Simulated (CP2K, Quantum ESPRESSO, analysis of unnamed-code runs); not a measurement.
# AgCl (Fm-3m):H_i (8-fold void), a ladder of methods on one cell (CP2K)

Question: at which Fermi levels does H_i (8-fold void) in AgCl (Fm-3m) change its charge, and how much of the answer depends on the basis and the functional? The model is a cell of 64 host atoms with 1 H put in.

Calculated with CP2K 2026.2; CP2K Gaussian and plane waves DFT, PBEsol, SR-DZVP basis, GTH potentials; charged supercells in a uniform background, point-charge correction with alignment at far sites; the defect is named by its starting site, which the atom put in leaves on relaxing, at some charges or all; energies and band edges count from a defect-free reference that was run again at each level.

### Step 1. The starting structure

The cell holds 65 atoms: 32 Ag, 32 Cl and 1 H. Its edges and angles: a = 11.091 Å, b = 11.091 Å, c = 11.091 Å, α = 90.0°, β = 90.0°, γ = 90.0°. It derives from AgCl (space group Fm-3m). Nearest the centre at fractional (0.623, 0.624, 0.128): H65 at 0.00 Å, Ag51 at 2.35 Å, Cl56 at 2.37 Å, Ag50 at 2.38 Å, Cl54 at 2.39 Å, Cl53 at 2.39 Å, Ag52 at 2.39 Å, Cl55 at 2.40 Å.

The host's dielectric constants go in as inputs: 5.53 for the electrons alone, 12.62 with the ions, from a response run on this crystal (DFPT, PBEsol, Quantum ESPRESSO) at that run's own cell.

The cell's shortest repeat is 11.1 Å.

The lattice is that of the generated start and is not relaxed at this level, so the cell is under some stress. The defect cells started from host positions that belonged to a slightly different cell and were relaxed from there (far atoms can keep part of that offset, which is not corrected); the defect-free reference was therefore run again, with its atoms relaxed in this cell from the symmetric sites after random displacements of about 0.02 Å, and all energies, band edges, site potentials and the largest displacements by state count from it. The distances above are those of the first positions.

### Step 2. Band edges

Levels are counted from the valence top, which comes from the defect-free supercell, zone centre alone; the energy of the host comes from the defect-free supercell at the defects' own k-points, so that the host's part of the sampling error cancels.

The reference run again (same program, basis, grids and k-point as the defect cells; input and log not shown here) gives a total energy of -45206.885 eV, 0.169 eV below the mismatched cell, a highest filled level at 3.646 eV and a lowest empty one at 4.294 eV on its own zero.

The gap at this level is 0.65 eV.

Test of the sampling: at the zone centre alone the host's energy lies under 1 meV an atom below its value on a dense mesh of the primitive cell, both taken in plane waves, close enough for the relaxations.

### Step 3. Relaxing each charge state

Each state starts from the atoms near the defect displaced at random, so that no symmetry of the ideal site is imposed. An odd electron count needs spin polarisation, and the total moment is held fixed to keep the state apart from its neighbours in spin. Charge −1 is shown in full.

defect.inp

```
&GLOBAL
  PROJECT defect
  RUN_TYPE GEO_OPT
  PRINT_LEVEL LOW
&END GLOBAL
&FORCE_EVAL
  METHOD QS
  &DFT
    BASIS_SET_FILE_NAME BASIS_MOLOPT
    POTENTIAL_FILE_NAME GTH_POTENTIALS
    CHARGE -1
    &MGRID
      CUTOFF 500
      REL_CUTOFF 45
      NGRIDS 5
    &END MGRID
    &QS
      METHOD GPW
      EPS_DEFAULT 1.0E-10
      EXTRAPOLATION USE_PREV_P
    &END QS
    &SCF
      SCF_GUESS ATOMIC
      EPS_SCF 1.0E-5
      MAX_SCF 150
      ADDED_MOS 16
      CHOLESKY OFF
      EPS_EIGVAL 1.0E-7
      &DIAGONALIZATION ON
        ALGORITHM STANDARD
      &END DIAGONALIZATION
      &MIXING ON
        METHOD BROYDEN_MIXING
        ALPHA 0.4
        BETA 1.5
        NBUFFER 8
      &END MIXING
      &SMEAR ON
        METHOD FERMI_DIRAC
        ELECTRONIC_TEMPERATURE [K] 116.045
      &END SMEAR
    &END SCF
    &XC
      &XC_FUNCTIONAL
        &GGA_X_PBE_SOL
        &END GGA_X_PBE_SOL
        &GGA_C_PBE_SOL
        &END GGA_C_PBE_SOL
      &END XC_FUNCTIONAL
    &END XC
    &PRINT
      &KPOINTS ON
      &END KPOINTS
      &MULLIKEN ON
        &EACH
          QS_SCF 0
          GEO_OPT 0
          CELL_OPT 0
          MD 0
        &END EACH
        ADD_LAST NUMERIC
      &END MULLIKEN
      &MO ON
        ENERGIES T
        OCCUPATION_NUMBERS T
        &EACH
          QS_SCF 0
          GEO_OPT 0
          CELL_OPT 0
          MD 0
        &END EACH
        ADD_LAST NUMERIC
      &END MO
      &E_DENSITY_CUBE ON
        STRIDE 2 2 2
        &EACH
          QS_SCF 0
          GEO_OPT 0
          CELL_OPT 0
          MD 0
        &END EACH
        ADD_LAST NUMERIC
      &END E_DENSITY_CUBE
      &V_HARTREE_CUBE ON
        STRIDE 2 2 2
        &EACH
          QS_SCF 0
          GEO_OPT 0
          CELL_OPT 0
          MD 0
        &END EACH
        ADD_LAST NUMERIC
      &END V_HARTREE_CUBE
    &END PRINT
  &END DFT
  &SUBSYS
    &CELL
      A 11.0906520000 0.0000000000 0.0000000000
      B 0.0000000000 11.0906520000 0.0000000000
      C 0.0000000000 0.0000000000 11.0906520000
      PERIODIC XYZ
    &END CELL
    &COORD
      Ag  0.0438229375 0.0180297969 0.0290985938
      Ag  0.0640309375 2.7849077969 2.7644475938
      Ag  2.8136699375 0.0472757969 2.7889425938
      Ag  2.7771179375 2.8090207969 0.0430585938
      Cl  0.0602969375 0.0231147969 2.7912705937
      Cl  0.0313919375 2.7469407969 0.0263825938
      Cl  2.8059409375 0.0480647969 0.0312495938
      Cl  2.7975269375 2.7896017969 2.7908785938
      Ag  0.0294409375 0.0237657969 5.5293245938
      Ag  0.0435299375 2.7709917969 8.2638285938
      Ag  2.7900839375 0.0381287969 8.2860275938
      Ag  2.8109629375 2.8041647969 5.5431955938
      Cl  0.0231669375 0.0149027969 8.2662595938
      Cl  0.0711609375 2.7934017969 5.5145805937
      Cl  2.7739929375 0.0348267969 5.5452265937
      Cl  2.7771719375 2.7801687969 8.2878505938
      Ag  0.0214379375 5.5131997969 0.0409815938
      Ag  0.0274909375 8.2835237969 2.8091945938
      Ag  2.7544259375 5.5467687969 2.7846085938
      Ag  2.7731639375 8.3009027969 0.0399725938
      Cl  -0.0055630625 5.5450237969 2.7764905938
      Cl  0.0244009375 8.2965447969 0.0654285937
      Cl  2.7571619375 5.5468537969 0.0603855938
      Cl  2.7984979375 8.3020297969 2.7837065937
      Ag  0.0354139375 5.5172617969 5.5449655937
      Ag  0.0122979375 8.2705737969 8.3052805938
      Ag  2.7705279375 5.5384147969 8.2809665938
      Ag  2.7915599375 8.3012697969 5.5396975937
      Cl  0.0524359375 5.5289597969 8.2995155937
      Cl  0.0307039375 8.2509217969 5.5424305937
      Cl  2.7939339375 5.5609817969 5.5104905938
      Cl  2.7649679375 8.2934457969 8.2894805938
      Ag  5.5391269375 0.0268297969 0.0455345938
      Ag  5.5623519375 2.7819337969 2.7879555938
      Ag  8.3135789375 0.0551277969 2.7623685937
      Ag  8.2733069375 2.7997367969 0.0289195938
      Cl  5.5534249375 0.0344267969 2.7928205938
      Cl  5.5273259375 2.7949757969 0.0479165938
      Cl  8.2738709375 0.0373557969 0.0201745938
      Cl  8.3146649375 2.8002087969 2.7655005937
      Ag  5.5252279375 0.0190527969 5.5376105938
      Ag  5.5451539375 2.7819487969 8.2931535938
      Ag  8.2859159375 0.0399637969 8.2629335938
      Ag  8.3052729375 2.7566427969 5.5266375937
      Cl  5.5503339375 0.0484117969 8.2839775938
      Cl  5.5409199375 2.7655177969 5.5382455938
      Cl  8.2881549375 0.0401547969 5.5159525937
      Cl  8.2997929375 2.8018537969 8.2867165938
      Ag  5.5678789387 5.5478162361 0.0258059910
      Ag  5.4869981729 8.2984358801 2.8211732562
      Ag  8.2829171595 5.5705606316 2.8176979572
      Ag  8.2302977521 8.3116660684 0.0173701543
      Cl  5.5046522609 5.5661694363 2.7880189845
      Cl  5.5368917022 8.3157801515 0.0315926737
      Cl  8.2756052952 5.5225510989 0.0474277412
      Cl  8.2171715080 8.2723672826 2.8084681399
      Ag  5.5357839375 5.5154487969 5.5327355938
      Ag  5.5128079375 8.2808287969 8.2861835938
      Ag  8.2648859375 5.5389977969 8.2766665938
      Ag  8.2929139375 8.2591487969 5.5258105938
      Cl  5.4905419375 5.5133997969 8.2836165938
      Cl  5.5497819375 8.2777387969 5.5568295937
      Cl  8.2754609375 5.4873137969 5.5452835938
      Cl  8.2662439375 8.2750677969 8.2620795938
      H   6.9024133052 6.9323625578 1.4693200053
    &END COORD
    &KIND Ag
      BASIS_SET DZVP-MOLOPT-SR-GTH-q11
      POTENTIAL GTH-PBE-q11
    &END KIND
    &KIND Cl
      BASIS_SET DZVP-MOLOPT-SR-GTH-q7
      POTENTIAL GTH-PBE-q7
    &END KIND
    &KIND H
      BASIS_SET DZVP-MOLOPT-SR-GTH-q1
      POTENTIAL GTH-PBE-q1
    &END KIND
    &PRINT
      &ATOMIC_COORDINATES ON
      &END ATOMIC_COORDINATES
      &CELL ON
      &END CELL
    &END PRINT
  &END SUBSYS
  &PRINT
    &FORCES ON
    &END FORCES
  &END PRINT
&END FORCE_EVAL
&MOTION
  &GEO_OPT
    OPTIMIZER BFGS
    MAX_ITER 80
    MAX_FORCE [eV*angstrom^-1] 0.04
    RMS_FORCE [eV*angstrom^-1] 0.04
    MAX_DR 5.0E-2
    RMS_DR 3.0E-2
  &END GEO_OPT
  &PRINT
    &TRAJECTORY ON
    &END TRAJECTORY
    &CELL ON
    &END CELL
    &FORCES ON
    &END FORCES
    &RESTART OFF
    &END RESTART
    &RESTART_HISTORY OFF
    &END RESTART_HISTORY
  &END PRINT
&END MOTION
```

Launch:

```sh
OMP_NUM_THREADS=1 cp2k.psmp -i defect.inp -o defect.out
```

Numbers of over 12 decimals in the logs are rounded to 6 here.

What it wrote:

```text
CP2K| version string:                                       CP2K version 2026.2
 CP2K| Input file name                                                defect.inp

[...]
GLOBAL| Basis set file name                                        BASIS_MOLOPT
 GLOBAL| Potential file name                                      GTH_POTENTIALS
[...]
GLOBAL| Project name                                                     defect
 GLOBAL| Run type                                                        GEO_OPT
[...]
GLOBAL| Total number of message passing processes                             1
 GLOBAL| Number of threads for this process                                    1
[...]
CELL| Volume [angstrom^3]:                                          1364.178608
 CELL| Vector a [angstrom]:      11.091     0.000     0.000   |a| =    11.090652
 CELL| Vector b [angstrom]:       0.000    11.091     0.000   |b| =    11.090652
 CELL| Vector c [angstrom]:       0.000     0.000    11.091   |c| =    11.090652
 CELL| Angle (b,c), alpha [degree]:                                    90.000000
 CELL| Angle (a,c), beta  [degree]:                                    90.000000
 CELL| Angle (a,b), gamma [degree]:                                    90.000000
 CELL| Numerically orthorhombic:                                             YES
 CELL| Periodicity                                                           XYZ

[...]
TOTAL NUMBERS AND MAXIMUM NUMBERS

  Total number of            - Atomic kinds:                                   3
                             - Atoms:                                         65
                             - Shell sets:                                    65
                             - Shells:                                       387
                             - Primitive Cartesian functions:                293
                             - Cartesian basis functions:                   1413
                             - Spherical basis functions:                   1221

  Maximum angular momentum of- Orbital basis functions:                        3
                             - Local part of the GTH pseudopotential:          2
                             - Non-local part of the GTH pseudopotential:      4

 MODULE QUICKSTEP: ATOMIC COORDINATES IN ANGSTROM

   Atom Kind Element         X             Y             Z       Z(eff)     Mass
[... as in the input ...]

 SCF PARAMETERS         Density guess:                                    ATOMIC
                        --------------------------------------------------------
                        max_scf:                                             150
                        max_scf_history:                                       0
                        max_diis:                                              4
                        --------------------------------------------------------
                        eps_scf:                                        1.00E-05
                        eps_scf_history:                                0.00E+00
                        eps_diis:                                       1.00E-01
                        eps_eigval:                                     1.00E-07
                        --------------------------------------------------------
                        level_shift [a.u.]:                             0.000000
                        added MOs                                        16    0
                        --------------------------------------------------------
                        Mixing method:                            BROYDEN_MIXING
                                                charge density mixing in g-space
                        --------------------------------------------------------
                        Smear method:                                FERMI_DIRAC
                        Electronic temperature [K]:                        116.0
                        Electronic temperature [a.u.]:                  3.67E-04
                        Accuracy threshold:                             1.00E-10
                        --------------------------------------------------------
                        No outer SCF

 BFGS| Use rational function optimization for step estimation:                NO
 BFGS| Use model Hessian for initial guess:                                  YES
 BFGS| Restart Hessian:                                                       NO
 BFGS| Trust radius:                                                       0.472

[...]
***                     STARTING GEOMETRY OPTIMIZATION                      ***
 ***                                   BFGS                                  ***
[...]
Extrapolation method: initial_guess

 Number of electrons:                                                        578
 Number of occupied orbitals:                                                289
 Number of molecular orbitals:                                               305

 Number of orbital functions:                                               1221
 Number of independent orbital functions:                                   1221

 SCF WAVEFUNCTION OPTIMIZATION

  Step     Update method    Convergence         Total energy    Change
[...]
OPT| Maximum step size is converged                                         YES
 OPT|
 OPT| RMS step size                                                 0.0152764892
 OPT| Convergence limit for RMS step size                           0.0300000000
 OPT| RMS step size is converged                                             YES
 OPT|
 OPT| Maximum gradient                                              0.0007025078
 OPT| Convergence limit for maximum gradient                        0.0007778762
 OPT| Maximum gradient is converged                                          YES
 OPT|
 OPT| RMS gradient                                                  0.0002899874
 OPT| Convergence limit for RMS gradient                            0.0007778762
 OPT| RMS gradient is converged                                              YES
 OPT| **************************************************************************

[...]
***                    GEOMETRY OPTIMIZATION COMPLETED                      ***
[...]
write_final_structure: Optimization converged, writing XYZ file gladly:
  defect-FINAL-1_10.xyz

 write_final_structure: Optimization converged, writing CIF file gladly:
  defect-FINAL-1_10.cif

 write_final_structure: Done!

                    Reevaluating energy at the minimum

 Extrapolation method: previous_p

 Number of electrons:                                                        578
 Number of occupied orbitals:                                                289
 Number of molecular orbitals:                                               305

 Number of orbital functions:                                               1221
 Number of independent orbital functions:                                   1221

 SCF WAVEFUNCTION OPTIMIZATION

  Step     Update method    Convergence         Total energy    Change
  ------------------------------------------------------------------------------
     1 Broy./Diag. 0.40E+00     0.00001767     -1661.7174586480 -1.66E+03
     2 Broy./Diag. 0.40E+00     0.00000587     -1661.7175306224 -7.20E-05

  *** SCF run converged in     2 steps ***

  Electronic density on regular grids:       -577.9999999977        0.0000000023
  Core density on regular grids:              576.9999999305       -0.0000000695
  Total charge density on r-space grids:       -1.0000000672
  Total charge density g-space grids:          -1.0000000672

  Overlap energy of the core charge distribution:               2.66104e-08
  Self energy of the core charge distribution:              -2996.516015
  Core Hamiltonian energy:                                    901.724716
  Hartree energy:                                             709.413958
  Exchange-correlation energy:                               -276.340190
  Electronic entropic energy:                                  -0.000000
  Fermi energy:                                                 0.161509

  Total energy:                                             -1661.717531
  Total energy (extrapolated to T->0):                      -1661.717531

 MO| EIGENVALUES AND OCCUPATION NUMBERS
 MO|
 MO|  Index      Eigenvalue [a.u.]        Eigenvalue [eV]             Occupation
 [... lower levels ...]
 MO|    280               0.130592               3.553602               2.000000
 MO|    281               0.132326               3.600763               2.000000
 MO|    282               0.133295               3.627155               2.000000
 MO|    283               0.133319               3.627808               2.000000
 MO|    284               0.133448               3.631311               2.000000
 MO|    285               0.133460               3.631643               2.000000
 MO|    286               0.133527               3.633466               2.000000
 MO|    287               0.134009               3.646574               2.000000
 MO|    288               0.134018               3.646822               2.000000
 MO|    289               0.134067               3.648142               2.000000
[...]
MO|    301               0.269444               7.331937               0.000000
 MO|    302               0.269495               7.333327               0.000000
 MO|    303               0.287575               7.825306               0.000000
 MO|    304               0.287704               7.828824               0.000000
 MO|    305               0.287916               7.834594               0.000000
 MO| Sum:                                                             578.000000
 MO| E(Fermi):            0.161509 a.u.          4.394877 eV
 MO| Band gap:            0.038905 a.u.          1.058651 eV

 The electron density is written in Cube    file format to the file:

 defect-ELECTRON_DENSITY-1_10.cube

 !-----------------------------------------------------------------------------!
                     Mulliken Population Analysis

 #  Atom  Element  Kind  Atomic population                           Net charge
       1     Ag       1         10.804664                              0.195336
       2     Ag       1         10.808134                              0.191866
       3     Ag       1         10.809578                              0.190422
       4     Ag       1         10.803758                              0.196242
       5     Cl       2          7.240234                             -0.240234
       6     Cl       2          7.240886                             -0.240886
       7     Cl       2          7.241083                             -0.241083
       8     Cl       2          7.239503                             -0.239503
       9     Ag       1         10.781019                              0.218981
      10     Ag       1         10.783804                              0.216196
[...]
61     Cl       2          7.246634                             -0.246634
      62     Cl       2          7.245831                             -0.245831
      63     Cl       2          7.246783                             -0.246783
      64     Cl       2          7.245232                             -0.245232
      65     H        3          0.944050                              0.055950
 # Total charge                            578.000000                 -1.000000

 !-----------------------------------------------------------------------------!

 ENERGY| Total FORCE_EVAL ( QS ) energy [hartree]          -1661.717531
```

Run time: 51 min. Hardware: 1 thread of Arm Neoverse N1, shared host; peak memory 2.6 GiB.

The trajectory file begins after the first move, so step 0 below is not the start; the moves count from the displaced start. The last entry is the final structure solved once more.

(Continued in part 2 of 2.)

[Logs are printed without paths, hosts, clocks, repeated set-up lines and the standing remarks that a program may print on its own settings, such as how far it seeks lower states.]

[Hosts, paths, dates, database ids (printed as entryN), source tags and the programs' standing remarks are cut or masked in the printed files.]

[For some hosts the program warned that the k-mesh of the response run may be too coarse for force constants and the static dielectric constant; such warnings are not shown here.]

[Charge tables in the logs are Mulliken or Hirshfeld populations, whose sizes and signs can differ; where basis functions stand at a vacancy, SIESTA counts their charge against the missing atom's valence.]

[In relaxation paths of CP2K, step 0 can be the structure after the first move, since the trajectory file begins there, and the last row can be the final structure solved once more.]

[This study's Quantum ESPRESSO runs used version 7.5.]
